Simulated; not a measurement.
System: CdMoO4 (I4_1/a).

Symmetry: I4_1/a, No. 88, tetragonal system. Conventional cell: a = 5.156 Å, b = 5.156 Å, c = 11.196 Å, α = 90.00°, β = 90.00°, γ = 90.00°. Nearest to Cd lie 8 O at 2.40 to 2.41 Å. Mo has 4 O at 1.78 Å nearest. O has 1 Mo at 1.78 Å and 2 Cd at 2.40 to 2.41 Å nearest. Farther neighbours and most contacts between anions are not listed.

```xyz
12
Lattice="-2.5780 2.5780 5.5980 2.5780 -2.5780 5.5980 2.5780 2.5780 -5.5980" Properties=species:S:1:pos:R:3 pbc="T T T"
Cd    0.0000    2.5780    2.7990
Cd    0.0000    0.0000    0.0000
Mo    2.5780    0.0000    2.7990
Mo    0.0000    0.0000    5.5980
O     3.8351   -0.8071    1.8306
O     0.8071    1.2571    4.6296
O     1.3209    0.8071    1.8306
O     1.7709    1.3209   -0.9684
O     1.3209    3.3851    0.9684
O     1.7709   -1.2571    3.7674
O     1.2571   -0.8071    6.5664
O     3.3851    1.2571    3.7674
```

Geometry: measured cell, ions relaxed with LDA. The runs that relaxed it are not among those shown. PAW set soft_2, made with PBE.

Gaps computed with an electronic-structure code without a self-energy: LDA 2.29 eV and HSE06 3.84 eV.

**Question.** Estimate the G0W0@LDA gap with 4×4×4 mesh, 816 empty bands, screening to 180 eV, default PAW files.

About 3.87 eV: on its mesh the run moves the gap from 2.30 eV by +1.58 eV. Among the scalar-relativistic levels given, HSE06 is nearest (−0.03 eV). Bands and cutoff are finite, so the gap is not at the basis limit. The miss can reach some tenths of an eV and take either sign; the mesh is an error of its own. A d shell, filled or nearly so, lies near the gap. One-shot GW converges very slowly in bands there, not always from below, and on a semilocal start the gap tends to come out low; starts rich in exact exchange can overshoot instead. The many-body steps are scalar-relativistic: spin-orbit coupling is not in them.

Wall times of the underlying runs (CdMoO4, 12 atoms, cutoff 420 eV), all on 1 × NVIDIA H100 80GB HBM3 (shared by up to 6 runs) with 3 threads of AMD EPYC 7R13 (Zen 3), shared host:

| run | level | k-mesh | empty bands | screening cutoff | frequencies | wall time |
| --- | --- | --- | --- | --- | --- | --- |
| SCF and bands | LDA | 6×6×6 | – | – | – | 17 s |
| G0W0 | LDA | 4×4×4 | 816 | 180 eV | contour deformation | 3.2 min |
| SCF and bands | HSE06 | 4×4×4 | – | – | – | 51 s |

[Paths, hosts, dates, memory and timing lines, banners, echoed tables and standing remarks are left out of the program output.]

[Logs are printed without paths, hosts, clocks, repeated set-up lines and the standing remarks that a program may print on its own settings, such as how far it seeks lower states.]

[Runs of the session that timed out or met a known fault of the program may be left out.]

[Cells called generated may have been cut or substituted from an entry of the Crystallography Open Database or the Materials Project.]

[Hosts, paths, dates, database ids (printed as entryN), source tags and the programs' standing remarks are cut or masked in the printed files.]
